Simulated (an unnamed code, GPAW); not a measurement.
# How little is enough? Convergence of the optics of SnS2 (model structure)

Numerical settings are varied one series at a time, to find where the response of SnS2 (model structure) stops changing. The cell is first relaxed with the unnamed code.

Method: DFT, PBE, plane-wave PAW (GPAW data sets), scalar-relativistic, RPA, optical limit, in GPAW 26.7.0.

## Step 1: Starting point

The cell holds 3 atoms: 1 Sn and 2 S. Cell: a = 3.668 Å, b = 3.668 Å, c = 29.711 Å, α = 90.0°, β = 90.0°, γ = 90.0°. All Ge replaced by Sn in a single layer of GeS2. Vacuum lies along c. The height across the vacuum is the one that the program set for its solve, not the one typed.

## Step 2: Relaxation

Spectra hang on bond lengths, so the cell is first brought to its minimum.

input.yaml

```yaml
crystal:
  lattice:
    - [3.66805766, 0.0, 0.0]
    - [0.0, 3.66805766, 0.0]
    - [0.0, 0.0, 18.80997154]
  atoms:
    - { symbol: Sn, position: [0.0, 0.5, 0.5] }
    - { symbol: S, position: [0.0, 0.0, 0.57856416] }
    - { symbol: S, position: [0.5, 0.5, 0.42143584] }
  periodic: [true, true, false]
kpoints:
  mp_grid: { grid: [6, 6, 1] }
scf:
  occupations: { method: fermi_dirac, width: 0.05 }
hamiltonian:
  xc: pbe
output:
  forces: true
  stress: true
relax:
  f_tol: 0.02
  max_steps: 50
  cell: {}
```

Command:

```
dft run input.yaml --threads 1 --pin off --max-ram 5120MiB --backend cpu --events-out ev --progress --plain --runs-dir out
```

Numbers of over 12 decimals in the logs are rounded to 6 here.

What it wrote:

```text
[...]
--- Relaxed structure (4 steps of the walk, 4 accepted, 1 SCFs on fresh bases) ---
  F+E_penalty+E_count = -7829.22530515 eV   max|allowed force component| = 3.789e-3 eV/Å   (the final SCF, on the basis selected at the relaxed cell)
  cell:  # Å, volume = 425.4664 Å³
    - [3.784189, 0, 0]
    - [0, 3.784189, 0.0]
    - [0, 0.0, 29.711158]
  atoms:
    - { symbol: Sn, position: [0, 0.500000, 0.316547] }
    - { symbol: S, position: [0, 0, 0.368333] }
    - { symbol: S, position: [0.500000, 0.500000, 0.264762] }
[key lines of the parts left out:]
SCF converged after 6 iterations
Free energy (F): -7829.225305 eV
Fermi energy:    -5.374577 eV
P = ½ c Tr σ = 0.0361 N/m
```

Run time: 23 s. Hardware: 1 thread of Arm Neoverse V2, shared host; peak memory 0.46 GiB.

The relaxation ends with a largest force component of 0.0038 eV/Å.

## Step 3: Ground state

First the ground state: is it a metal or has it a gap?

The cell differs from the one that the last finished run ended in (c 29.711 → 18.810 Å).

gs.py

```python
from ase import Atoms
from ase.dft.bandgap import bandgap
from gpaw import GPAW, PW, FermiDirac

atoms = Atoms(['Sn', 'S', 'S'],
              cell=[[3.784189407200, 0.000000000000, 0.000000000000],
                    [0.000000000000, 3.784189407200, 0.000000000000],
                    [0.000000000000, 0.000000000000, 18.809971540000]],
              scaled_positions=[[0.000000000000, 0.500000000000, 0.500000000000],
                                [0.000000000000, 1.000000000000, 0.581797227500],
                                [0.500000000000, 0.500000000000, 0.418202772500]],
              pbc=[True, True, False])
atoms.calc = GPAW(mode=PW(500), xc='PBE', kpts={'size': (6, 6, 1), 'gamma': True},
                  occupations=FermiDirac(0.05), maxiter=150, txt='gs.txt')
print('energy (eV)', atoms.get_potential_energy())
print('Fermi level (eV)', atoms.calc.get_fermi_level())
print('valence electrons', atoms.calc.get_number_of_electrons())
print('gap (eV)', bandgap(atoms.calc, output=None)[0])
print('direct gap (eV)', bandgap(atoms.calc, direct=True, output=None)[0])
atoms.calc.write('gs.gpw')
```

Command:

```
OMP_NUM_THREADS=1 python gs.py
```

What it wrote:

```text
__  _  _
 | _ |_)|_||  |
 |__||  | ||/\| - 26.7.0

Versions:
  Python: 3.12.14
  ASE:    3.29.0
  Numpy:  2.5.5
  Scipy:  1.18.1
  Libxc:  7.0.0

Input parameters:
  mode=PW(ecut=500.0),
  kpts=MonkhorstPack(size=(6, 6, 1), gamma=True),
  maxiter=150,
  occupations=Occupations(name='fermi-dirac', width=0.05, fixmagmom=False),
  xc=XC(name='PBE')

Diagonalizing LCAO Hamiltonian
Converting LCAO to pw mode
   .--------.
[...]
|         15 |         2.686 |     0.000 |
|         16 |         2.686 |     0.000 |

Gap: 1.429 eV
Transition (v -> c):
  (s=0, k=3, n=12, [0.00, 0.50, 0.00]) -> (s=0, k=0, n=13, [0.00, 0.00, 0.00])
Direct/indirect transitions are different
Direct gap: 1.700 eV
Transition at: (s=0, k=0, n=12, [0.00, 0.00, 0.00])
vacuum-level: 2.820  # V

--- standard output ---
energy (eV) -13.148189
Fermi level (eV) -2.555127
valence electrons 26.0
gap (eV) 1.429117
direct gap (eV) 1.699735
[key lines of the parts left out:]
Converged in 10 steps
Free energy:     -13.148189
dipole moment: (-24.787907, -12.157251, 0.000014)  # |e|*Ang
```

There is a gap, 1.43 eV on this mesh (points off the mesh can give less), so no carriers' term is needed.

## Step 4: Bands for the response

At the fixed density, many empty bands are solved on the mesh of the response, since the spectrum sums over them.

nscf.py

```python
from ase.dft.bandgap import bandgap
from gpaw import GPAW, FermiDirac

calc = GPAW('gs.gpw').fixed_density(kpts={'size': (15, 15, 1), 'gamma': True}, nbands=71, convergence={'bands': 65},
                                    occupations=FermiDirac(0.001), txt='nscf.txt')
print('gap (eV)', bandgap(calc, output=None)[0])
print('direct gap (eV)', bandgap(calc, direct=True, output=None)[0])
print('top band over the Fermi level (eV)', min(calc.get_eigenvalues(kpt=k)[64] for k in range(len(calc.get_ibz_k_points()))) - calc.get_fermi_level())
calc.write('full.gpw', mode='all')
```

Command:

```
OMP_NUM_THREADS=1 python nscf.py
```

What it wrote:

```text
Diagonalizing LCAO Hamiltonian
Converting LCAO to pw mode
convergence criteria:
- Maximum integral of absolute [eigenst]ate change: 4e-08 eV^2 / valence electron
maximum number of iterations: 150

SCF iterations
|iter     |      energy | eigst |  dens |
|iter:   1||             | +3.75 |       |
|iter:   2||             | +2.34 |       |
|iter:   3||             | +1.38 |       |
[...]
|iter:  23||             | -7.01 |       |
|iter:  24||             | -7.29 |       |
|iter:  25||             | -7.49c|       |
SCF steps: 25
  __  _  _
 | _ |_)|_||  |
 |__||  | ||/\| - 26.7.0

Versions:
  Python: 3.12.14
  ASE:    3.29.0
  Numpy:  2.5.5
  Scipy:  1.18.1
  Libxc:  7.0.0

Input parameters:
  mode=PW(ecut=500.0),
  convergence={'bands': 65},
  gpts=array([20, 20, 98]),
  kpts=MonkhorstPack(size=(15, 15, 1), gamma=True),
  maxiter=150,
  nbands=71,
  occupations=Occupations(name='fermi-dirac', width=0.001, fixmagmom=False),
  parallel={},
  xc=XC(name='PBE')

--- standard output ---
gap (eV) 1.432505
direct gap (eV) 1.699735
top band over the Fermi level (eV) 20.141279
```

## Step 5: Dielectric function, RPA

Local fields let the induced charge screen the field inside the cell, which as a rule lowers ε, most along directions where the density is uneven.

df.py

```python
from gpaw.response.df import DielectricFunction

df = DielectricFunction('full.gpw', frequencies={'type': 'nonlinear', 'domega0': 0.03, 'omega2': 8},
                        ecut=60,
                        eta=0.15,
                        nbands=65,
                        truncation='2D',
                        txt='df.txt')
for direction in ['x']:
    df.get_polarizability(xc='RPA', direction=direction, filename=f'df_{direction}.csv')
```

Command:

```
OMP_NUM_THREADS=1 python df.py
```

What it wrote:

```text
Using integrator: PointIntegrator
NonLinearFrequencyDescriptor(from 0.000 to 43.551 eV, 447 points)
Nonperiodic BCs:  [False False  True]
Using integrator: PointIntegrator
NonLinearFrequencyDescriptor(from 0.000 to 43.551 eV, 447 points)
Nonperiodic BCs:  [False False  True]

Calculating chi0 body with:
    Ground state adapter containing:
    Number of spins: 1
    Number of kpoints: 225
    Number of irreducible kpoints: 64
    Number of completely occupied states: 13
    Number of partially occupied states: 13

    Linear response parametrization:
    q_c: [0.0, 0.0, 0.0]
[...]
Calculating chi0 optical extensions with:
    Ground state adapter containing:
    Number of spins: 1
    Number of kpoints: 225
    Number of irreducible kpoints: 64
    Number of completely occupied states: 13
    Number of partially occupied states: 13

    Linear response parametrization:
    Number of frequency points: 447
    Planewave cutoff: 60.0
    Number of bands: 65
    Number of planewaves: 307
    Broadening (eta): 0.15
Integrating chi0 head and wings.

Symmetries of q_c:
    Direct symmetries (Uq -> q): 4
    Indirect symmetries (TUq -> q): 4
In total 8 allowed symmetries.

64 groups of equivalent kpoints. 71.555556% reduction.

Integral kind: spectral function wings
```

Values under the direct gap are tails of Lorentzian lines. Table of absorbance of the free sheet, E ∥ x by photon energy; read off at these points:

```tsv
photon energy (eV)	absorbance of the free sheet, E ∥ x (%)
0.000	0
0.250	0.00141
0.500	0.00596
0.750	0.0149
1.000	0.0315
1.250	0.0663
1.500	0.171
1.750	0.577
2.000	1.05
2.250	0.947
2.500	0.584
2.750	0.630
3.000	0.813
3.250	1.29
3.500	1.82
3.750	4.03
4.000	7.78
4.250	8.16
4.380	9.13
4.500	7.80
4.750	6.44
5.000	10.2
5.125	11.4
5.250	10.3
5.500	8.08
5.715	9.28
5.750	9.27
6.000	7.22
6.250	6.67
6.500	7.61
6.750	8.10
7.000	7.79
7.250	7.71
7.500	7.68
7.750	8.45
8.000	9.20
8.250	9.57
8.500	8.21
8.750	6.73
9.000	6.97
9.218	8.10
9.250	8.05
9.500	7.19
9.750	6.33
10.000	5.54
10.250	4.95
10.500	4.95
10.750	5.30
11.000	5.68
11.250	6.11
11.500	6.16
11.750	5.97
12.000	5.46
12.250	5.00
12.500	4.43
12.750	3.68
13.000	3.46
13.250	3.37
13.500	3.08
13.750	2.98
14.000	2.83
14.250	2.66
14.500	2.56
14.750	2.64
```

## Step 6: K-mesh of the sum at mesh points

A plain sum over mesh points converges slowly, because sharp features of the joint density of states are sampled at few places.

df.py is that of step 5.

Each run of this series follows a band step on its own mesh, and only the first axis is run.

```tsv
k-mesh of the sum at mesh points	static polarisability along x (Å)	against the last (%)	curve against the last (%)
6×6×1	2.223	+7.62	19.2
8×8×1	2.112	+2.25	12.1
15×15×1	2.066	+0.00	0.0
```

The curve's departure is the area between Im ε of a run and of the last, over the area under the last, as far as both reach.

The absorbance of the free sheet has structure finer than the step of the table below, so its rows give means over 0.5 eV, whole bins alone (the curve runs from 0 to 15.0 eV). Peaks (eV: height): 6×6×1 4.02: 13.0, 5.66: 11.2, 6.82: 10.4, 7.97: 9.65, 9.82: 8.66, 11.48: 6.38; 8×8×1 4.02: 10.1, 5.08: 12.9, 5.87: 9.40, 8.15: 10.2, 9.48: 8.36, 11.33: 6.97; 15×15×1 4.38: 9.13, 5.12: 11.4, 8.27: 9.58, 9.22: 8.10, 11.40: 6.39.

The runs together. Absorbance of the free sheet against photon energy; means over each step:

```tsv
photon energy (eV)	6×6×1 (%)	8×8×1 (%)	15×15×1 (%)
0.5	0.00892	0.00753	0.00668
1.0	0.0505	0.0409	0.0344
1.5	0.435	0.318	0.225
2.0	1.16	0.944	0.920
2.5	0.527	0.635	0.662
3.0	1.08	0.930	0.877
3.5	2.83	2.62	2.12
4.0	10.5	8.22	7.13
4.5	4.96	5.06	7.53
5.0	8.39	10.6	9.56
5.5	9.51	8.28	8.78
6.0	7.08	7.85	7.56
6.5	7.27	7.76	7.55
7.0	8.97	7.97	7.90
7.5	7.34	7.47	7.85
8.0	9.16	9.37	9.08
8.5	7.82	8.05	8.23
9.0	6.83	7.29	7.17
9.5	6.88	7.56	7.20
10.0	7.10	5.09	5.58
10.5	5.66	4.79	5.02
11.0	4.75	5.70	5.65
11.5	5.92	6.59	6.20
12.0	5.36	5.30	5.47
12.5	4.29	4.52	4.37
13.0	3.49	3.36	3.49
13.5	3.26	3.09	3.13
14.0	2.88	2.89	2.82
14.5	2.66	2.44	2.60
```

The last two runs still differ by 2.2 %, so the k-mesh of the sum at mesh points isn't converged to 1 % within this series. The curve still moves by 12 % between the last two runs.

## Step 7: Number of bands

Each empty band adds transitions at higher energy and a little to the static response.

df.py, as its differences from that of step 6:

```diff
@@ -5,3 +5,3 @@
                         eta=0.15,
-                        nbands=65,
+                        nbands=17,
                         truncation='2D',
```

The other runs of the series differ from it in this setting alone.

```tsv
number of bands	static polarisability along x (Å)	against the last (%)	main peak (eV)
17 bands	1.754	-15.08	5.16
21 bands	1.909	-7.58	5.15
29 bands	2.037	-1.38	5.14
44 bands	2.054	-0.56	5.13
65 bands	2.066	+0.00	5.13
```

The absorbance of the free sheet has structure finer than the step of the table below, so its rows give means over 0.25 eV, whole bins alone (the curve runs from 0 to 5.37 eV). Peaks (eV: height): 17 bands 4.380: 8.99, 5.173: 10.8; 29 bands 4.380: 9.06, 5.125: 11.2; 65 bands 4.380: 9.13, 5.125: 11.4.

The runs together. Table of absorbance of the free sheet by photon energy; means over each step:

```tsv
photon energy (eV)	17 bands (%)	29 bands (%)	65 bands (%)
0.25	0.00143	0.00153	0.00155
0.50	0.00569	0.00607	0.00614
0.75	0.0141	0.0150	0.0152
1.00	0.0298	0.0318	0.0322
1.25	0.0634	0.0679	0.0687
1.50	0.169	0.182	0.184
1.75	0.530	0.572	0.579
2.00	0.920	0.990	0.998
2.25	0.842	0.908	0.910
2.50	0.551	0.604	0.605
2.75	0.568	0.631	0.638
3.00	0.735	0.822	0.836
3.25	1.12	1.26	1.28
3.50	1.74	1.88	1.91
3.75	3.92	4.06	4.12
4.00	7.36	7.50	7.61
4.25	8.29	8.38	8.47
4.50	7.55	7.64	7.72
4.75	5.95	6.36	6.66
5.00	8.95	9.63	10.0
```

From 44 bands on, the result stays within 1 % of the last run.

## Step 8: Local-field cutoff

This series holds local fields. The dielectric matrix grows with this cutoff, and its cost grows faster.

df.py, as its differences from that of step 7:

```diff
@@ -3,5 +3,5 @@
 df = DielectricFunction('full.gpw', frequencies={'type': 'nonlinear', 'domega0': 0.03, 'omega2': 8},
-                        ecut=60,
+                        ecut=10,
                         eta=0.15,
-                        nbands=17,
+                        nbands=65,
                         truncation='2D',
```

The other runs of the series differ from it in this setting alone.

```tsv
local-field cutoff	static polarisability along x (Å)	against the last (%)	main peak (eV)	curve against the last (%)
10 eV	2.51	+23.90	4.98	27.4
20 eV	2.155	+6.34	5.08	7.6
40 eV	2.117	+4.49	5.09	6.7
60 eV	2.066	+1.95	5.13	2.4
100 eV	2.026	+0.00	5.15	0.0
```

The absorbance of the free sheet has structure finer than the step of the table below, so its rows give means over 0.5 eV, whole bins alone (the curve runs from 0 to 15.0 eV). Peaks (eV: height): 10 eV 4.07: 11.0, 4.98: 12.8, 8.03: 12.3, 9.15: 10.4, 10.88: 8.95; 40 eV 4.07: 9.54, 5.08: 11.1, 8.27: 9.38, 9.22: 7.86, 11.40: 6.52; 100 eV 4.38: 8.91, 5.17: 11.4, 8.27: 9.78, 9.22: 8.21, 11.40: 6.39.

The runs together. Table of absorbance of the free sheet by photon energy; means over each step:

```tsv
photon energy (eV)	10 eV (%)	40 eV (%)	100 eV (%)
0.5	0.00804	0.00713	0.00635
1.0	0.0411	0.0369	0.0326
1.5	0.266	0.243	0.211
2.0	1.02	0.988	0.866
2.5	0.729	0.713	0.620
3.0	1.12	0.980	0.800
3.5	2.86	2.45	1.95
4.0	9.37	8.07	6.74
4.5	9.09	7.42	7.38
5.0	11.8	9.53	9.41
5.5	10.2	8.57	8.87
6.0	7.63	7.35	7.58
6.5	10.1	7.48	7.51
7.0	10.2	7.70	8.01
7.5	11.0	7.69	7.89
8.0	11.9	8.81	9.30
8.5	9.48	8.02	8.40
9.0	9.31	6.96	7.27
9.5	8.15	6.99	7.31
10.0	6.53	5.43	5.67
10.5	7.30	4.88	5.08
11.0	8.33	5.66	5.66
11.5	6.24	6.36	6.18
12.0	4.31	5.62	5.44
12.5	3.48	4.40	4.38
13.0	3.28	3.51	3.51
13.5	3.23	3.11	3.14
14.0	3.12	2.82	2.82
14.5	3.01	2.65	2.58
```

The last two runs still differ by 2.0 %, so the local-field cutoff isn't converged to 1 % within this series. The whole curve is within 5 % from 60 eV on.

## Step 9: Results

| Quantity | Value |
| --- | --- |
| k-mesh of the sum at mesh points | not converged (2.066 Å) |
| number of bands | 44 bands (2.054 Å) |
| local-field cutoff | not converged (2.026 Å) |

Settings that hold the static response within 1 %: number of bands: 44 bands. Not converged here: local-field cutoff and k-mesh of the sum at mesh points. The static response is most sensitive to the local-field cutoff, where the cheapest run is off by 23.9 %. For the whole curve within 5 %: local-field cutoff: 60 eV. Converging each setting alone doesn't prove that they hold together. Convergence concerns the numerics only. Excitons and phonon-assisted transitions are missing; PBE gaps are as a rule too small, which pulls the onset down and the polarisability up. Spin-orbit coupling is left out although heavy atoms are present. The sum runs over mesh points, so small or evenly spaced maxima can still be ripples of the mesh. GPAW gives the polarisability directly, with the Coulomb interaction cut off across the sheet. Besides steps told in other documents, this task had 1 step that the program refused or didn't finish and 1 step that ran out of time; those not told in a step above aren't shown.

[Machine, clock and banner lines and Python warnings are left out of the logs.]

[Logs are printed without paths, hosts, clocks, repeated set-up lines and the standing remarks that a program may print on its own settings, such as how far it seeks lower states.]

[Hosts, paths, dates, database ids (printed as entryN), source tags and the programs' standing remarks are cut or masked in the printed files.]
